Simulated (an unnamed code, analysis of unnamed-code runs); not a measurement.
# Charge state +1 of Sn_Mg in MgO (Fm-3m)

Aim: the structure, spin and electronic states of Sn_Mg in MgO (Fm-3m) with charge +1. The model is a cell of 64 host atoms with 1 Mg taken out and 1 Sn put in.

Method: plane-wave PAW DFT, PBEsol; relaxation and single points of a defect supercell at fixed charge in a uniform background, in the unnamed code.

### Step 1. The structure

The cell holds 64 atoms: 31 Mg, 32 O and 1 Sn. Cell: a = 8.429 Å, b = 8.429 Å, c = 8.429 Å, α = 90.0°, β = 90.0°, γ = 90.0°. It derives from MgO (space group Fm-3m). Nearest the centre at fractional (0.500, 0.500, 0.500): Sn57 at 0.00 Å, O31 at 2.11 Å, O46 at 2.11 Å, O53 at 2.11 Å, O63 at 2.11 Å, O62 at 2.11 Å, O61 at 2.11 Å, Mg12 at 2.98 Å. The cell carries charge +1.

Coordinates:

```xyz
64
Lattice="8.4288 0.0000 0.0000 0.0000 8.4288 0.0000 0.0000 0.0000 8.4288" Properties=species:S:1:pos:R:3 pbc="T T T"
Mg    0.0000    0.0000    0.0000
Mg    0.0000    2.1072    2.1072
Mg    2.1072    0.0000    2.1072
Mg    2.1072    2.1072    0.0000
O     0.0000    0.0000    2.1072
O     0.0000    2.1072    0.0000
O     2.1072    0.0000    0.0000
O     2.1072    2.1072    2.1072
Mg    0.0000    0.0000    4.2144
Mg    0.0000    2.1072    6.3216
Mg    2.1072    0.0000    6.3216
Mg    2.1072    2.1072    4.2144
O     0.0000    0.0000    6.3216
O     0.0000    2.1072    4.2144
O     2.1072    0.0000    4.2144
O     2.1072    2.1072    6.3216
Mg    0.0000    4.2144    0.0000
Mg    0.0000    6.3216    2.1072
Mg    2.1072    4.2144    2.1072
Mg    2.1072    6.3216    0.0000
O     0.0000    4.2144    2.1072
O     0.0000    6.3216    0.0000
O     2.1072    4.2144    0.0000
O     2.1072    6.3216    2.1072
Mg    0.0000    4.2144    4.2144
Mg    0.0000    6.3216    6.3216
Mg    2.1072    4.2144    6.3216
Mg    2.1072    6.3216    4.2144
O     0.0000    4.2144    6.3216
O     0.0000    6.3216    4.2144
O     2.1072    4.2144    4.2144
O     2.1072    6.3216    6.3216
Mg    4.2144    0.0000    0.0000
Mg    4.2144    2.1072    2.1072
Mg    6.3216    0.0000    2.1072
Mg    6.3216    2.1072    0.0000
O     4.2144    0.0000    2.1072
O     4.2144    2.1072    0.0000
O     6.3216    0.0000    0.0000
O     6.3216    2.1072    2.1072
Mg    4.2144    0.0000    4.2144
Mg    4.2144    2.1072    6.3216
Mg    6.3216    0.0000    6.3216
Mg    6.3216    2.1072    4.2144
O     4.2144    0.0000    6.3216
O     4.2144    2.1072    4.2144
O     6.3216    0.0000    4.2144
O     6.3216    2.1072    6.3216
Mg    4.2144    4.2144    0.0000
Mg    4.2144    6.3216    2.1072
Mg    6.3216    4.2144    2.1072
Mg    6.3216    6.3216    0.0000
O     4.2144    4.2144    2.1072
O     4.2144    6.3216    0.0000
O     6.3216    4.2144    0.0000
O     6.3216    6.3216    2.1072
Sn    4.2144    4.2144    4.2144
Mg    4.2144    6.3216    6.3216
Mg    6.3216    4.2144    6.3216
Mg    6.3216    6.3216    4.2144
O     4.2144    4.2144    6.3216
O     4.2144    6.3216    4.2144
O     6.3216    4.2144    4.2144
O     6.3216    6.3216    6.3216
```

Screening for the image-charge correction: ε∞ = 3.25, ε0 = 10.37, from a response run on this crystal (DFPT, PBEsol) at that run's own cell.

The cell's shortest repeat is 8.4 Å.

The run is spin-polarised, with the moment locked to 1 μB.

### Step 2. Relaxing the atoms, PBEsol

Each atom starts 0.05 Å or so off its site in a random direction: a symmetric start keeps its symmetry, and would miss off-centre moves and Jahn–Teller distortions. Forces are taken at the zone centre alone. The cell holds 1 electron fewer than the neutral one, with a uniform background that keeps it neutral on the whole. The electron count is odd, so at least one spin is unpaired; this run locks the moment at 1 μB.

Contents of qp1_M1.relax_smeared/input.yaml:

```yaml
crystal:
  lattice:
    - [4.2144038, 0.0, 0.0]
    - [0.0, 4.2144038, 0.0]
    - [0.0, 0.0, 4.2144038]
  atoms:
    - { symbol: Mg, position: [0.0, 0.0, 0.0] }
    - { symbol: Mg, position: [0.0, 0.5, 0.5] }
    - { symbol: Mg, position: [0.5, 0.0, 0.5] }
    - { symbol: Mg, position: [0.5, 0.5, 0.0] }
    - { symbol: O, position: [0.0, 0.0, 0.5] }
    - { symbol: O, position: [0.0, 0.5, 0.0] }
    - { symbol: O, position: [0.5, 0.0, 0.0] }
    - { symbol: O, position: [0.5, 0.5, 0.5] }
  supercell: [2, 2, 2]
  defects: [{ substitution: { at: 56, symbol: Sn } }]
total_charge: 1
basis:
  ecutwfc: 420
  xc_grid: 2
hamiltonian:
  xc: pbesol
kpoints:
  mp_grid: { grid: [1, 1, 1] }
magnetization:
  spin_polarized: true
  initial_magnetization: 1
  spin_locking: { lock_magnetization: hard }
scf:
  occupations: { method: fermi_dirac, width: 0.01 }
  max_iter: 80
output:
  forces: true
  charged_corrections: { epsilon: 3.25, static_epsilon: 10.37 }
relax:
  f_tol: 0.01
  max_steps: 80
  random_displacement: { amplitude: 0.05, seed: 6184 }
checkpoint:
  write: "../qp1_M1.relax_smeared.run"
  compress: false
  write_wavefunctions: true
  write_every: 100000
```

On the command line:

```console
dft run input.yaml --threads 4 --pin off --max-ram 14131MiB --backend cpu --events-out ev --progress --plain --runs-dir out
```

Numbers of over 12 decimals in the logs are rounded to 6 here.

The log of the run:

```text
[... repeated set-up lines and file paths are left out, and long positions are rounded to six places ...]
Engine: dft, aarch64-unknown-linux-gnu
Pseudopotentials: kind: paw
Pseudopotential: Mg, paw, valence charge 10, recommended cutoff 420 eV (normal), Mg.paw
Pseudopotential: O, paw, valence charge 6, recommended cutoff 420 eV (normal), O.paw
Pseudopotential: Sn, paw, valence charge 14, recommended cutoff 420 eV (normal), Sn.paw
Functional definition: PBEsol
  exchange = pbesol_x
  correlation = pbesol_c
Crystal: 64 atoms, lattice volume = 598.823 Å³
Basis set: ecut = 420 eV, 11753 PW (Γ), exchange–correlation on 120×120×120 points (8 copies of the dense FFT grid, shifted against one another)
Bands: 322, of which v1, the nominal top of the filled ones, is band 258 counted from 1 (257 counted from 0)
Symmetry: 1 space group operations
k-points: 1
Non-local potential: Mg, projectors of the file, l = 0: 3, l = 1: 2, l = 2: 1
Non-local potential: O, projectors of the file, l = 0: 2, l = 1: 2, l = 2: 1
Non-local potential: Sn, projectors of the file, l = 0: 2, l = 1: 2, l = 2: 2, l = 3: 2
PAW form: soft (Blöchl's): semilocal exchange-correlation on the pseudo side does not see the compensation charge
PAW frozen core: Mg, regenerated for the run's functional, and the local potential with it (the file was generated under x = pbe(κ = 0.804, μ = 0.219515), c = pbe(β = 0.066725))
PAW frozen core: O, regenerated for the run's functional, and the local potential with it (the file was generated under x = pbe(κ = 0.804, μ = 0.219515), c = pbe(β = 0.066725))
PAW frozen core: Sn, regenerated for the run's functional, and the local potential with it (the file was generated under x = pbe(κ = 0.804, μ = 0.219515), c = pbe(β = 0.066725))
PAW one-centre angular grid: Mg, 110 points (default); XC on 64 Gauss nodes
PAW one-centre angular grid: O, 110 points (default); XC on 64 Gauss nodes
PAW one-centre angular grid: Sn, 590 points (default); XC on 64 Gauss nodes
Initial density: superposition of atomic densities (chi_scale 0.1, normalization cell, long waves kept (reshape's long-wave potential 0.10 eV rms))
Starting moments: Σ|m| = 1 μB on 64 of 64 sites
Initial wavefunctions: pseudopotential atomic-orbital guess
Functional: x = pbesol(κ = 0.804, μ = 0.123457), c = pbesol(β = 0.046)
SCF iter   1: F=—  HF=-83273.365085 eV  |F-HF|=—  |Δ(HF+E_count)|=         —  Δρ=3.99e-2 (↑3.63e-2 ↓3.99e-2)  dr2=2.24e1  dr2_m=2.92e-2  M=1.000 μB ∫|m|=1.016 μB  β_m=0.30  ethr=3.10e-3  ⟨swp⟩=6.0  Hψ=2426  notcnv=0  defer=4
preconditioner: auto → Resta (q_TF=auto, 2.661 Å⁻¹)  ε∞=3.4  [insulator: Δε(μ)=1.964 eV  Ē_g=16.028 eV  σ=0.010 eV  W_gap=1.00  n_scr=178 (ndim 8)  ℏωp=24.8 eV  f_vac=0.000  D(μ)=0.00/eV (n_scr^D=0)  ε∞_Penn≈3.4]
spin=Collinear: Resta preconditioning applied to the charge; magnetization (m = ρ↑ − ρ↓) channel mixes plain (no charge-response kernel on spin).
SCF iter   2: F=—  HF=-83270.197377 eV  |F-HF|=—  |Δ(HF+E_count)|=    3.17e0  Δρ=2.77e-2 (↑2.51e-2 ↓2.77e-2)  dr2=1.08e1  dr2_m=3.17e-2  M=1.000 μB ∫|m|=1.031 μB  β_m=0.61  ethr=3.10e-3  ⟨swp⟩=2.0  Hψ=751  notcnv=0  defer=120
SCF iter   3: F=—  HF=-83268.934881 eV  |F-HF|=—  |Δ(HF+E_count)|=    1.26e0  Δρ=5.65e-3 (↑5.08e-3 ↓5.65e-3)  dr2=4.98e-1  dr2_m=4.45e-3  M=1.000 μB ∫|m|=1.078 μB  β_m=0.66  ethr=2.09e-3  ⟨swp⟩=3.0  Hψ=992  notcnv=0  defer=120
SCF iter   4: F=—  HF=-83268.974997 eV  |F-HF|=—  |Δ(HF+E_count)|=   4.01e-2  Δρ=2.41e-3 (↑2.41e-3 ↓1.91e-3)  dr2=8.27e-2  dr2_m=9.97e-4  M=1.000 μB ∫|m|=1.093 μB  β_m=0.67  ethr=9.66e-5  ⟨swp⟩=2.0  Hψ=1008  notcnv=0  defer=120
SCF iter   5: F=—  HF=-83268.973975 eV  |F-HF|=—  |Δ(HF+E_count)|=   1.02e-3  Δρ=4.93e-4 (↑4.86e-4 ↓4.93e-4)  dr2=4.00e-3  dr2_m=2.14e-5  M=1.000 μB ∫|m|=1.095 μB  β_m=0.76  ethr=1.61e-5  ⟨swp⟩=3.0  Hψ=795  notcnv=0  defer=120
SCF iter   6: F=—  HF=-83268.975607 eV  |F-HF|=—  |Δ(HF+E_count)|=   1.63e-3  Δρ=2.57e-4 (↑2.49e-4 ↓2.57e-4)  dr2=9.97e-4  dr2_m=3.24e-6  M=1.000 μB ∫|m|=1.095 μB  β_m=0.69  ethr=7.77e-7  ⟨swp⟩=2.0  Hψ=800  notcnv=0  defer=120
SCF iter   7: F=—  HF=-83268.975452 eV  |F-HF|=—  |Δ(HF+E_count)|=   1.55e-4  Δρ=5.17e-5 (↑5.17e-5 ↓5.16e-5)  dr2=4.13e-5  dr2_m=9.67e-7  M=1.000 μB ∫|m|=1.095 μB  β_m=0.72  ethr=1.94e-7  ⟨swp⟩=2.0  Hψ=786  notcnv=0  defer=120
SCF iter   8: F=—  HF=-83268.975465 eV  |F-HF|=—  |Δ(HF+E_count)|=   1.29e-5  Δρ=2.08e-5 (↑2.08e-5 ↓2.02e-5)  dr2=6.48e-6  dr2_m=9.82e-8  M=1.000 μB ∫|m|=1.095 μB  β_m=0.74  ethr=8.02e-9  ⟨swp⟩=2.0  Hψ=977  notcnv=0  defer=120
SCF iter   9: F=-83268.975467 eV  HF=-83268.975467 eV  |F-HF|=4.95e-7  |Δ(HF+E_count)|=   1.86e-6  Δρ=7.36e-6 (↑7.36e-6 ↓7.25e-6)  dr2=9.36e-7  dr2_m=3.14e-9  M=1.000 μB ∫|m|=1.095 μB  ethr=4.85e-10  ⟨swp⟩=3.5  Hψ=1622  notcnv=0
SCF 1 converged in 9 iterations: F = -83268.975467 eV  dr2 = 9.36e-7
  greatest PAW one-centre occupation: 1.000 electrons in one spin orbital (limit 2), on the Mg atom at site 40 (counted from 0), in its partial waves of l = 0
relax step   1: F+E_penalty+E_count = -83268.97546672 eV  Δ(F+E_penalty+E_count) = +0.000e0 eV  max|allowed force component| = 1.410e0 eV/Å  Δτ_max = 0.0000 Å  (9 SCF iters, dr2 threshold 2.50e-6 eV, accepted)
[... the SCF cycles and remarks between the steps are left out from here to the last step ...]
relax step   2: F+E_penalty+E_count = -83270.05027295 eV  Δ(F+E_penalty+E_count) = -1.075e0 eV  max|allowed force component| = 8.397e-1 eV/Å  Δτ_max = 0.0602 Å  (5 SCF iters, dr2 threshold 1.00e-4 eV, accepted)
relax step   3: F+E_penalty+E_count = -83270.50370042 eV  Δ(F+E_penalty+E_count) = -4.534e-1 eV  max|allowed force component| = 2.694e-2 eV/Å  Δτ_max = 0.0710 Å  (6 SCF iters, dr2 threshold 4.41e-5 eV, accepted)
relax step   4: F+E_penalty+E_count = -83270.50370248 eV  Δ(F+E_penalty+E_count) = -2.058e-6 eV  max|allowed force component| = 2.657e-2 eV/Å  Δτ_max = 0.0000 Å  (4 SCF iters, accepted)
SCF iter   1: F=—  HF=-83270.504652 eV  |F-HF|=—  |Δ(HF+E_count)|=         —  Δρ=1.84e-4 (↑1.69e-4 ↓1.84e-4)  dr2=4.69e-4  dr2_m=6.34e-6  M=1.000 μB ∫|m|=1.099 μB  β_m=0.30  ethr=1.15e-6  ⟨swp⟩=6.0  Hψ=1540  notcnv=0  defer=120
SCF iter   2: F=—  HF=-83270.504609 eV  |F-HF|=—  |Δ(HF+E_count)|=   4.27e-5  Δρ=1.32e-4 (↑1.20e-4 ↓1.32e-4)  dr2=2.42e-4  dr2_m=3.25e-6  M=1.000 μB ∫|m|=1.099 μB  β_m=0.65  ethr=9.11e-8  ⟨swp⟩=1.0  Hψ=742  notcnv=0  defer=120
SCF iter   3: F=—  HF=-83270.504544 eV  |F-HF|=—  |Δ(HF+E_count)|=   6.50e-5  Δρ=2.94e-5 (↑2.94e-5 ↓2.83e-5)  dr2=1.74e-5  dr2_m=2.95e-8  M=1.000 μB ∫|m|=1.099 μB  β_m=0.58  ethr=4.69e-8  ⟨swp⟩=2.0  Hψ=956  notcnv=0  defer=120
SCF iter   4: F=—  HF=-83270.504426 eV  |F-HF|=—  |Δ(HF+E_count)|=   1.18e-4  Δρ=7.95e-6 (↑7.56e-6 ↓7.95e-6)  dr2=7.06e-7  dr2_m=5.57e-9  M=1.000 μB ∫|m|=1.099 μB  β_m=0.79  ethr=3.39e-9  ⟨swp⟩=2.0  Hψ=781  notcnv=0  defer=120
SCF iter   5: F=—  HF=-83270.504426 eV  |F-HF|=—  |Δ(HF+E_count)|=   2.06e-7  Δρ=2.63e-6 (↑2.63e-6 ↓2.59e-6)  dr2=1.26e-7  dr2_m=1.90e-10  M=1.000 μB ∫|m|=1.099 μB  β_m=0.73  ethr=1.94e-11  ⟨swp⟩=4.0  Hψ=1858  notcnv=0
SCF iter   6: F=-83270.504426 eV  HF=-83270.504426 eV  |F-HF|=1.09e-8  |Δ(HF+E_count)|=   2.06e-8  Δρ=9.88e-7 (↑9.88e-7 ↓9.85e-7)  dr2=1.68e-8  dr2_m=6.62e-11  M=1.000 μB ∫|m|=1.099 μB  ethr=1.94e-11  ⟨swp⟩=3.0  Hψ=1428  notcnv=0
SCF 5 converged in 6 iterations: F = -83270.504426 eV  dr2 = 1.68e-8
relax step   5: F+E_penalty+E_count = -83270.50442642 eV  Δ(F+E_penalty+E_count) = -7.239e-4 eV  max|allowed force component| = 1.121e-3 eV/Å  Δτ_max = 0.0037 Å  (6 SCF iters, accepted)
NSCF: frozen V_eff on 1 k-points
the band table was solved once a step of the walk had ended and its energy, with any forces and stress, was formed, with the checks that follow a solve (2326 applications of the Hamiltonian). They found nothing against the state; [...]
SCF converged after 6 iterations
Stability checked in part: among states of this total moment the steps that led to this state did not find it unstable. No probe was made; neither looks for a lower state of another moment (fixed_total_moment; see scf.lower_state_search)
Magnetization: 1.0000 μB (258.0000 up, 257.0000 down)
Absolute magnetization: 1.0531 μB (∫|ρ↑−ρ↓|, with the PAW one-centre terms)
Spin contamination: 0.0004 ħ² per cell (⟨S²⟩ above its minimum at these occupations)
Per-site moments (μB) at R_I (Å): [(0.00107828, 0.869408), (0.00069163, 0.865960), (0.000691646, 0.865958), [... 61 left out ...]
Free energy (F): -83270.504426 eV
Harris-Foulkes:  -83270.504426 eV  (|F-HF|=1.09e-8)
Internal energy: -83270.504426 eV  (E = F + TS)
E sigma→0 (E₀):  -83270.504426 eV
Fermi energy:    11.667945 (↑ 12.606076, ↓ 10.060740) eV
--- Per-component energies (eV) ---
  E_band       = -8984.581152
  E_kinetic    = 8268.540104
  E_local      = -50266.646003  (includes V_loc(G=0)·N_el)
  E_nonlocal   = 4475.084280
  E_hartree    = 17585.173086
  E_xc         = -3668.329264
  E_vxc        = -4334.877445  (∫ρ·V_xc dr)
  E_paw        = -17647.806738  (= ΣΔE_a)
  E_vpaw       = -2297.108039  (= ΣTr[D̂ρ^β])
  E_aug_tail   = 0.080258  (compensation charges beyond the density's cutoff)
  E_ewald      = -42019.838932
  E_core_change = 3.238783  (= ΣΔE_core)
  E_smearing   = -0.000000  (= −TS)
  E_closure    = -0.000000  (closes the sum)
  E_deformation_potential = 18.650440  (in the stress; not in F)
  Σ components = -83270.504426   (vs F -83270.504426, Δ=0.00e0)
--- Forces (eV/Å), atoms counted from 1 ---
  atom   1  Mg     0.00035036     0.00055992    -0.00069592
  atom   2  Mg     0.00013536    -0.00000700    -0.00037160
  [... 9 atoms left out ...]
  atom  12  Mg     0.00034844     0.00033536     0.00017153
  [... 18 atoms left out ...]
  atom  31  O     -0.00045781    -0.00017239    -0.00000087
  [... 2 atoms left out ...]
  atom  34  Mg     0.00014180     0.00023453     0.00017712
  [... 7 atoms left out ...]
  atom  42  Mg    -0.00066976     0.00020990    -0.00053512
  [... 3 atoms left out ...]
  atom  46  O      0.00016463    -0.00077774     0.00020673
  [... 6 atoms left out ...]
  atom  53  O     -0.00042546     0.00026760     0.00036147
  [... 3 atoms left out ...]
  atom  57  Sn     0.00007477     0.00025634    -0.00073876
  [... 3 atoms left out ...]
  atom  61  O     -0.00036445     0.00024968     0.00091573
  atom  62  O      0.00018782     0.00071035    -0.00013462
  atom  63  O      0.00112136    -0.00016100     0.00007810
  [... 1 atom left out ...]
  max |Σ_I F_I| component: 2.77e-5 eV/Å
--- Charged-cell corrections in eV (Makov–Payne, q = +1.000 e, ε = 10.370) ---
  F (periodic)     = -83270.504426  (uncorrected; the corrections below are reported, never added to it)
  E_corr1          = +0.233712  (monopole, q²α_M/2εL)
  F Makov-Payne    = -83270.270714  (F + E_corr1; no measured alignment; for a localised charge, not one spread in a band: unchecked)
  no potential alignment in this run, which stands beside a crystal: run the host's input off dft write-host-input, and read the two finished runs by dft place-levels (neither reads a slab, a wire or a sheet, whose cell leaves a vacuum)
--- Band table (eV) ---
  k-point 0 ↑: bands = ["-63.5530", "-63.5517", "-63.5516", "-63.5516", [... 314 left out ...] "20.2586", "20.2587", "20.4227", "20.4227"]
  k-point 0 ↓: bands = ["-63.5523", "-63.5510", "-63.5510", "-63.5509", [... 314 left out ...] "20.2756", "20.2756", "20.4525", "20.4525"]
--- Relaxed structure (5 steps of the walk, 5 accepted, 0 SCFs on fresh bases) ---
  F+E_penalty+E_count = -83270.50442642 eV   max|allowed force component| = 1.121e-3 eV/Å
  atoms:
    - { symbol: Mg, position: [0.000549, 0.000227, 0.000387] }
    - { symbol: Mg, position: [0.000549, 0.249292, 0.249441] }
    [... 9 atoms left out ...]
    - { symbol: Mg, position: [0.244963, 0.244631, 0.500378] }
    [... 18 atoms left out ...]
    - { symbol: O, position: [0.243955, 0.500227, 0.500382] }
    [... 2 atoms left out ...]
    - { symbol: Mg, position: [0.500549, 0.244635, 0.244786] }
    [... 7 atoms left out ...]
    - { symbol: Mg, position: [0.500563, 0.244632, 0.755974] }
    [... 3 atoms left out ...]
    - { symbol: O, position: [0.500554, 0.243633, 0.500376] }
    [... 6 atoms left out ...]
    - { symbol: O, position: [0.500556, 0.500222, 0.243781] }
    [... 3 atoms left out ...]
    - { symbol: Sn, position: [0.500549, 0.500219, 0.500388] }
    [... 3 atoms left out ...]
    - { symbol: O, position: [0.500561, 0.500222, 0.756970] }
    - { symbol: O, position: [0.500554, 0.756815, 0.500386] }
    - { symbol: O, position: [0.757137, 0.500227, 0.500382] }
    [... 1 atom left out ...]
```

It took 43 s on 4 threads of Arm Neoverse V1, shared host; peak memory 1.4 GiB; 2.7 min of CPU time.

Step by step:

| step | energy less that of the first step (eV) | largest force component (eV/Å) |
| --- | --- | --- |
| 1 | 0.0000 | 1.4099 |
| 2 | -1.0748 | 0.8397 |
| 3 | -1.5282 | 0.0269 |
| 4 | -1.5282 | 0.0266 |
| 5 | -1.5290 | 0.0011 |

The atoms that moved most (Å, from the sites as typed, ahead of the random displacement, the mean shift of all atoms taken out):

```csv
atom,dx,dy,dz,length
Mg59,0.047,0.000,0.047,0.067
Mg44,0.047,-0.047,0.000,0.067
Mg42,0.000,-0.047,0.047,0.067
Mg34,0.000,-0.047,-0.047,0.067
Mg12,-0.047,-0.047,0.000,0.067
Mg58,0.000,0.047,0.047,0.067
Mg27,-0.047,0.000,0.047,0.067
Mg60,0.047,0.047,0.000,0.067
```

The largest force component ends at 0.0011 eV/Å, within the tolerance of 0.01 eV/Å. The energy fell by 1.53 eV, counted from the randomly displaced start.

Neighbours of Sn57 at the end:

```
atom  distance (Å)
 O61         2.163
 O46         2.163
 O63         2.163
 O31         2.163
 O62         2.163
 O53         2.163
Mg27         3.047
Mg42         3.047
Mg51         3.047
Mg12         3.047
Mg19         3.047
Mg28         3.047
Mg50         3.047
Mg58         3.047
Mg44         3.047
Mg34         3.047
```

(Part 1 of 2 ends here.)

[Logs are printed without paths, hosts, clocks, repeated set-up lines and the standing remarks that a program may print on its own settings, such as how far it seeks lower states.]

[Hosts, paths, dates, database ids (printed as entryN), source tags and the programs' standing remarks are cut or masked in the printed files.]

[A defect's name tells the site on which it was built; relaxed atoms can leave that site.]

[For some hosts the program warned that the k-mesh of the response run may be too coarse for force constants and the static dielectric constant; such warnings are not shown here.]
